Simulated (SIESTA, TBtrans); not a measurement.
# Green-function transport: point contact of two Pd(111) tips, apexes (Pd and Pd) 3.14 Å apart as built, 3 x 3 cell (relaxed at zero bias, lead layers held), part 3 of 3

The experiment to be met: low-temperature conductance histograms of Rh, Pd, Ir and Pt show a single peak, centred between 1.5 and 2.5 G0, taken as a one-atom contact (Quantum properties of atomic-sized conductors (review, 2002), arXiv cond-mat/0208239). Aim: how much does the transmission of point contact of two Pd(111) tips, apexes (Pd and Pd) 3.14 Å apart as built, 3 x 3 cell (relaxed at zero bias, lead layers held) hang on the level of theory, and what does each level cost? The current runs along the third cell vector; the first and last atoms are layers of the leads.

SIESTA 5.4.2 and TBtrans 5.4.2; PBE, numerical atomic orbitals (SZP), PseudoDojo norm-conserving files converted to PSML; other levels are named step by step (the session's first sound run).

So far, conductance (G₀): step 5 (T(E) at 0 V, case PBE, SZP, periodic) 0.767. Also open channels of the lead: step 5 12.0.

In doubt: a PseudoDojo file used here is known to give poor structures and forces (step 7), which bears on pressures, cells, forces and phonons.

### Step 7. Transmission at zero bias, case basis SZ

This step: PBE, numerical atomic orbitals (SZ), PseudoDojo norm-conserving files converted to PSML; Hamiltonian of the periodic cell between leads' self-energies (TBtrans 5.4.2).

Input file TBT.fdf:

```
TS.Voltage 0 eV
TBT.HS DEV.TSHS
%block TBT.k
  4 0 0 0.0
  0 4 0 0.0
  0 0 1 0.0
%endblock TBT.k
%block TBT.Contour.line
  from -0.62 eV to 0.62 eV
  delta 0.04 eV
  method mid-rule
%endblock TBT.Contour.line
TBT.T.Bulk true
TBT.DOS.Gf true
TBT.T.Eig 5
TBT.Elecs.Eta 0.0001 eV
%include DEV.fdf
```

On the command line:

```
$ OMP_NUM_THREADS=1 mpirun -n 4 tbtrans TBT.fdf > sz.tbt0.out
```

Log:

```text
[set-up: chosen lines alone; mixer, timer, moment and ruler lines and repeats of a warning are left out throughout]
                           *  WELCOME TO TBtrans  *
reinit: Reading from file TBT.fdf
reinit: System Label: DEV
tbt: Number of transport k-points = 10
tbt: Electronic temperature (reference)             =  300.0000 K
tbt: No applied bias
tbt:           >> Electrodes <<
tbt: >> Left
tbt:   Chemical shift                               =    0.000000 eV
tbt:   Electronic temperature                       =  300.000000 K
[...]
tbt:   Electronic temperature                       =  300.000000 K
tbt:   Electrode self-energy imaginary Eta          =  0.1000E-03 eV
ts:              >> TBtrans contour <<
 Left principal cell is perfect!
 Right principal cell is perfect!
Region (17): [A]-device
  [ 28 -- 44 ]
  [ 1 -- 27 ]
  [ 28 -- 32 ]
  [ 45 -- 71 ]
  [ 32 -- 44 ]
Region (2): [TRI] device region
tbt: [memory] sum of electrode and sparse: 16.280 MB
tbt: Estimated file size of DEV.TBT.nc: 878.656 kB
[...]
Currents (ensure entire Fermi function window):
Left -> Right, V [V] / I [A]:  0.00000     V /  0.00000     A
Left -> Right, V [V] / P [W]:  0.00000     V /  0.00000     W
```

It took 2.3 min on 4 MPI ranks of Arm Neoverse V2, shared host; peak memory 0.3 GiB.

One spin. Transmission against energy, zero at the Fermi level:

```
energy (eV)  transmission
     -0.600         0.468
     -0.560         0.404
     -0.480         0.282
     -0.440         0.265
     -0.360         0.281
     -0.320         0.311
     -0.240         0.313
     -0.200         0.307
     -0.160         0.379
     -0.080         0.704
     -0.040         0.660
      0.000         0.778
      0.040         0.654
      0.080         0.540
      0.160         0.480
      0.200         0.487
      0.240         0.483
      0.320         0.495
      0.360         0.485
      0.440         0.467
      0.480         0.459
      0.560         0.446
      0.600         0.441
```

The conductance is 0.684 G0, 11 % under that of the case PBE, SZP, periodic. That is a thermal mean; T at the Fermi level itself gives 0.778 G0, and T(E) is not smooth near it. The largest eigenchannels at the Fermi level pass 0.50, 0.20 and 0.076 (means over the transverse mesh).

### Step 8. Self-consistent junction, 0 V, case functional LDA

This step: LDA, numerical atomic orbitals (SZP), PseudoDojo norm-conserving files converted to PSML; periodic run of the junction (SIESTA 5.4.2).

Changed here: functional LDA. The functional moves the levels of the channel against the Fermi level. The electrode was run again at this level first.

Input file DEV.fdf:

```
SystemLabel DEV
NumberOfAtoms 71
NumberOfSpecies 1
%block ChemicalSpeciesLabel
  1 46 Pd
%endblock ChemicalSpeciesLabel
LatticeConstant 1.0 Ang
%block LatticeVectors
  8.358002 0.000000 0.000000
  4.179001 7.238242 0.000000
  0.000000 0.000000 25.660125
%endblock LatticeVectors
AtomicCoordinatesFormat Ang
%block AtomicCoordinatesAndAtomicSpecies
  0.000000 0.000000 1.137380 1
  1.393000 2.412747 1.137380 1
  2.786001 4.825495 1.137380 1
  2.786001 0.000000 1.137380 1
  4.179001 2.412747 1.137380 1
  5.572001 4.825495 1.137380 1
  5.572001 0.000000 1.137380 1
  6.965002 2.412747 1.137380 1
  8.358002 4.825495 1.137380 1
  1.393000 0.804249 3.412140 1
  2.786001 3.216997 3.412140 1
  4.179001 5.629744 3.412140 1
  4.179001 0.804249 3.412140 1
  5.572001 3.216997 3.412140 1
  6.965002 5.629744 3.412140 1
  6.965002 0.804249 3.412140 1
  8.358002 3.216997 3.412140 1
  9.751003 5.629744 3.412140 1
  2.786001 1.608498 5.686900 1
  4.179001 4.021246 5.686900 1
  5.572001 6.433993 5.686900 1
  5.572001 1.608498 5.686900 1
  6.965002 4.021246 5.686900 1
  8.358002 6.433993 5.686900 1
  8.358002 1.608498 5.686900 1
  9.751003 4.021246 5.686900 1
  11.144003 6.433993 5.686900 1
  5.572065 4.815929 7.818992 1
  4.189970 2.419081 7.820387 1
  6.956750 2.417586 7.818992 1
  5.571930 3.216955 9.896897 1
  5.571646 3.216791 13.477825 1
  5.571466 4.812457 15.559473 1
  4.190143 2.419181 15.559918 1
  6.953443 2.418803 15.559474 1
  2.786001 1.608498 17.698464 1
  4.179001 4.021246 17.698464 1
  5.572001 6.433993 17.698464 1
  5.572001 1.608498 17.698464 1
  6.965002 4.021246 17.698464 1
  8.358002 6.433993 17.698464 1
  8.358002 1.608498 17.698464 1
  9.751003 4.021246 17.698464 1
  11.144003 6.433993 17.698464 1
  0.000000 0.000000 19.973224 1
  1.393000 2.412747 19.973224 1
  2.786001 4.825495 19.973224 1
  2.786001 0.000000 19.973224 1
  4.179001 2.412747 19.973224 1
  5.572001 4.825495 19.973224 1
  5.572001 0.000000 19.973224 1
  6.965002 2.412747 19.973224 1
  8.358002 4.825495 19.973224 1
  1.393000 0.804249 22.247985 1
  2.786001 3.216997 22.247985 1
  4.179001 5.629744 22.247985 1
  4.179001 0.804249 22.247985 1
  5.572001 3.216997 22.247985 1
  6.965002 5.629744 22.247985 1
  6.965002 0.804249 22.247985 1
  8.358002 3.216997 22.247985 1
  9.751003 5.629744 22.247985 1
  2.786001 1.608498 24.522745 1
  4.179001 4.021246 24.522745 1
  5.572001 6.433993 24.522745 1
  5.572001 1.608498 24.522745 1
  6.965002 4.021246 24.522745 1
  8.358002 6.433993 24.522745 1
  8.358002 1.608498 24.522745 1
  9.751003 4.021246 24.522745 1
  11.144003 6.433993 24.522745 1
%endblock AtomicCoordinatesAndAtomicSpecies
XC.Functional LDA
XC.Authors PW92
PAO.BasisSize SZP
PAO.EnergyShift 0.01 Ry
PAO.SplitNorm 0.15
Mesh.Cutoff 250 Ry
ElectronicTemperature 300 K
Spin non-polarized
MaxSCFIterations 200
SCF.MustConverge true
SCF.DM.Tolerance 0.0001
SCF.H.Tolerance 0.001 eV
SCF.Mixer.Method Pulay
SCF.Mixer.Weight 0.05
SCF.Mixer.History 10
WriteMullikenPop 1
%block kgrid.MonkhorstPack
  3 0 0 0.0
  0 3 0 0.0
  0 0 1 0.0
%endblock kgrid.MonkhorstPack
%block TS.Elecs
  Left
  Right
%endblock TS.Elecs
%block TS.Elec.Left
  HS ELEC.TSHS
  chemical-potential Left
  semi-inf-direction -A3
  electrode-position 1
  bulk false
  Eta 0.0001 eV
  Out-of-core true
  tbt.Out-of-core false
%endblock TS.Elec.Left
%block TS.Elec.Right
  HS ELEC.TSHS
  chemical-potential Right
  semi-inf-direction +A3
  electrode-position end -1
  bulk false
  Eta 0.0001 eV
  Out-of-core true
  tbt.Out-of-core false
%endblock TS.Elec.Right
%block TS.ChemPots
  Left
  Right
%endblock TS.ChemPots
%block TS.ChemPot.Left
  mu V/2
  contour.eq
    begin
      C-Left
      T-Left
    end
%endblock TS.ChemPot.Left
%block TS.Contour.C-Left
  part circle
  from -110.0 eV + V/2 to -10 kT + V/2
  points 40
  method g-legendre
%endblock TS.Contour.C-Left
%block TS.Contour.T-Left
  part tail
  from prev to inf
  points 10
  method g-fermi
%endblock TS.Contour.T-Left
%block TS.ChemPot.Right
  mu -V/2
  contour.eq
    begin
      C-Right
      T-Right
    end
%endblock TS.ChemPot.Right
%block TS.Contour.C-Right
  part circle
  from -110.0 eV - V/2 to -10 kT - V/2
  points 40
  method g-legendre
%endblock TS.Contour.C-Right
%block TS.Contour.T-Right
  part tail
  from prev to inf
  points 10
  method g-fermi
%endblock TS.Contour.T-Right
TS.Elecs.Neglect.Principal true
TS.Contours.Eq.Pole 2.5 eV
%block TS.Contours.nEq
  neq
%endblock TS.Contours.nEq
%block TS.Contour.nEq.neq
  part line
  from -|V|/2 - 5 kT to |V|/2 + 5 kT
  delta 0.02 eV
  method mid-rule
%endblock TS.Contour.nEq.neq
SaveElectrostaticPotential true
DM.UseSaveDM true
SolutionMethod diagon
TS.HS.Save true
```

On the command line:

```
$ OMP_NUM_THREADS=1 mpirun -n 4 siesta DEV.fdf > lda.scf0.out
```

Log:

```text
[...]
initatomlists: Number of atoms, orbitals, and projectors:     71   923  1278
siesta: k-grid: Number of k-points = 5
Attempting to read DM from file... Failed...
InitMesh: MESH = 72 x 72 x 250 = 1296000
[...]
iscf     Eharris(eV)        E_KS(eV)     FreeEng(eV)     dDmax    Ef(eV) dHmax(eV)
[...]
scf:   28  -260620.809529  -260620.809551  -260621.318595  0.000020 -5.960208  0.002481
   scf:   29  -260620.809560  -260620.809556  -260621.318596  0.000032 -5.960205  0.002035
   scf:   30  -260620.809510  -260620.809533  -260621.318597  0.000051 -5.960114  0.002055
   scf:   31  -260620.809453  -260620.809493  -260621.318598  0.000039 -5.960025  0.000586
[...]
SCF Convergence by DM+H criterion
max |DM_out - DM_in|         :     0.0000393158
max |H_out - H_in|      (eV) :     0.0005860449
SCF cycle converged after 31 iterations
siesta:         Total = -260620.809493
siesta:         Fermi =      -5.960025
dhscf: Vacuum level (max, mean) =   -0.357002   -0.639941 eV
Job completed
```

Wall time 3.3 min (4 MPI ranks); peak memory 1.3 GiB.

The largest force on an atom between the electrode layers is 1.1 eV/Å; atoms there that the relaxation held count too.

### Step 9. Transmission at zero bias, case functional LDA

This step: LDA, numerical atomic orbitals (SZP), PseudoDojo norm-conserving files converted to PSML; Hamiltonian of the periodic cell between leads' self-energies (TBtrans 5.4.2).

TBT.fdf is that of step 7.

On the command line:

```
$ OMP_NUM_THREADS=1 mpirun -n 4 tbtrans TBT.fdf > lda.tbt0.out
```

Log:

```text
[set-up: chosen lines alone; mixer, timer, moment and ruler lines and repeats of a warning are left out throughout]
                           *  WELCOME TO TBtrans  *
reinit: Reading from file TBT.fdf
reinit: System Label: DEV
tbt: Number of transport k-points = 10
tbt: Electronic temperature (reference)             =  300.0000 K
tbt: No applied bias
tbt:           >> Electrodes <<
tbt: >> Left
tbt:   Chemical shift                               =    0.000000 eV
tbt:   Electronic temperature                       =  300.000000 K
[...]
tbt:   Electronic temperature                       =  300.000000 K
tbt:   Electrode self-energy imaginary Eta          =  0.1000E-03 eV
ts:              >> TBtrans contour <<
 Left principal cell is perfect!
 Right principal cell is perfect!
Region (17): [A]-device
  [ 28 -- 44 ]
  [ 1 -- 27 ]
  [ 28 -- 32 ]
  [ 45 -- 71 ]
  [ 32 -- 44 ]
Region (2): [TRI] device region
tbt: [memory] sum of electrode and sparse: 33.452 MB
tbt: Estimated file size of DEV.TBT.nc: 1.111 MB
[...]
Currents (ensure entire Fermi function window):
Left -> Right, V [V] / I [A]:  0.00000     V /  0.00000     A
Left -> Right, V [V] / P [W]:  0.00000     V /  0.00000     W
```

Elapsed: 4.9 min, on 4 MPI ranks; peak memory 0.43 GiB.

One spin. Transmission against energy, zero at the Fermi level:

| energy (eV) | transmission |
| --- | --- |
| -0.600 | 0.946 |
| -0.560 | 0.710 |
| -0.520 | 0.505 |
| -0.480 | 0.363 |
| -0.440 | 0.287 |
| -0.400 | 0.264 |
| -0.360 | 0.259 |
| -0.320 | 0.308 |
| -0.280 | 0.432 |
| -0.240 | 0.519 |
| -0.200 | 0.568 |
| -0.160 | 0.681 |
| -0.120 | 0.798 |
| -0.080 | 0.974 |
| -0.040 | 0.982 |
| 0.000 | 0.855 |
| 0.040 | 0.662 |
| 0.080 | 0.581 |
| 0.120 | 0.499 |
| 0.160 | 0.472 |
| 0.200 | 0.476 |
| 0.240 | 0.488 |
| 0.280 | 0.505 |
| 0.320 | 0.504 |
| 0.360 | 0.502 |
| 0.400 | 0.499 |
| 0.440 | 0.496 |
| 0.480 | 0.492 |
| 0.520 | 0.489 |
| 0.560 | 0.486 |
| 0.600 | 0.484 |

The conductance is 0.816 G0, 6.4 % over that of the case PBE, SZP, periodic. The largest eigenchannels at the Fermi level pass 0.55, 0.22 and 0.091 (means over the transverse mesh).

### Step 10. Levels compared

This step: transmission of one junction over levels of basis, functional and code, with cost (SIESTA post-processed).

The levels are set side by side. They share one geometry, unless a row names other leads, so they differ by the settings that each row names.

Times from shared hosts. Ladder, by row:

```
             level  program  T at E_F, sum over listed spins  conductance (G0)  r.m.s. of T(E) from the first row  core-minutes, all zero-bias steps
PBE, SZP, periodic  TBtrans                           0.8037            0.7673                                  0                              36.32
          basis SZ  TBtrans                           0.7776            0.6844                              0.159                              16.16
    functional LDA  TBtrans                           0.8549            0.8163                            0.02952                              35.58
```

1e-10 stands for smaller values and for energies where a level's lead has no channel. The transmission by energy, zero at the Fermi level:

```
energy (eV)  PBE, SZP, periodic  basis SZ  functional LDA
     -0.600               0.937     0.468           0.946
     -0.560               0.635     0.404           0.710
     -0.480               0.321     0.282           0.363
     -0.440               0.257     0.265           0.287
     -0.360               0.253     0.281           0.259
     -0.320               0.301     0.311           0.308
     -0.240               0.547     0.313           0.519
     -0.200               0.589     0.307           0.568
     -0.160               0.701     0.379           0.681
     -0.080               0.948     0.704           0.974
     -0.040               0.915     0.660           0.982
      0.000               0.804     0.778           0.855
      0.040               0.612     0.654           0.662
      0.080               0.555     0.540           0.581
      0.160               0.448     0.480           0.472
      0.200               0.456     0.487           0.476
      0.240               0.470     0.483           0.488
      0.320               0.496     0.495           0.504
      0.360               0.498     0.485           0.502
      0.440               0.498     0.467           0.496
      0.480               0.497     0.459           0.492
      0.560               0.496     0.446           0.486
      0.600               0.495     0.441           0.484
```

### Step 11. What came out

```
conductance, PBE, SZP, periodic                                                      : 0.767 G₀
conductance, basis SZ                                                                : 0.684 G₀
conductance, functional LDA                                                          : 0.816 G₀
largest force component left on a free atom in the relaxation shown, at its settings : 0.0342 eV/Å
```

**Reading.** The conductance is 0.767 G0 by PBE, SZP, periodic and spans 0.684 (basis SZ) to 0.816 G0 (functional LDA) over the 3 levels of the ladder counted here; side tests aren't counted. So the choice matters moderately. Against the experiment, the case PBE, SZP, periodic gives 0.767 G0, which is lower; 0 of the 3 cases fall between 1.5 and 2.5 G0. A histogram averages over many geometries, of which this is one. Among rungs that give a conductance the cost spans 16 to 36 core-minutes on shared hosts, where costs within about 30 % count as alike and the number of cycles enters too; among the ladder's rungs the cheapest within 10 % of the conductance by PBE, SZP, periodic is functional LDA or PBE, SZP, periodic, a match at the Fermi level that need not hold over the whole curve. The lower face lies in the electrode layer itself, so the junction's own Hamiltonian is kept there and the leads enter by their self-energies alone. In the case functional LDA T(E) doesn't run one way near the Fermi level; it lies from 0.58 to 0.98 within 0.08 eV. The transverse mesh and the energy step were not refined, so the conductance is not shown to be converged. After the relaxation the apexes stand 3.58 Å apart. Of the session's 11 records, 2 are not shown: repeated electrode runs and relaxations, cycles of the same form as earlier ones, some side tests of settings, or summaries that rest on unsound runs.

[Logs are printed without paths, hosts, clocks, repeated set-up lines and the standing remarks that a program may print on its own settings, such as how far it seeks lower states.]

[Hosts, paths, dates, database ids (printed as entryN), source tags and the programs' standing remarks are cut or masked in the printed files.]

[The hand estimate by Mott's formula is printed only where it lies within 25 % of the full integral.]
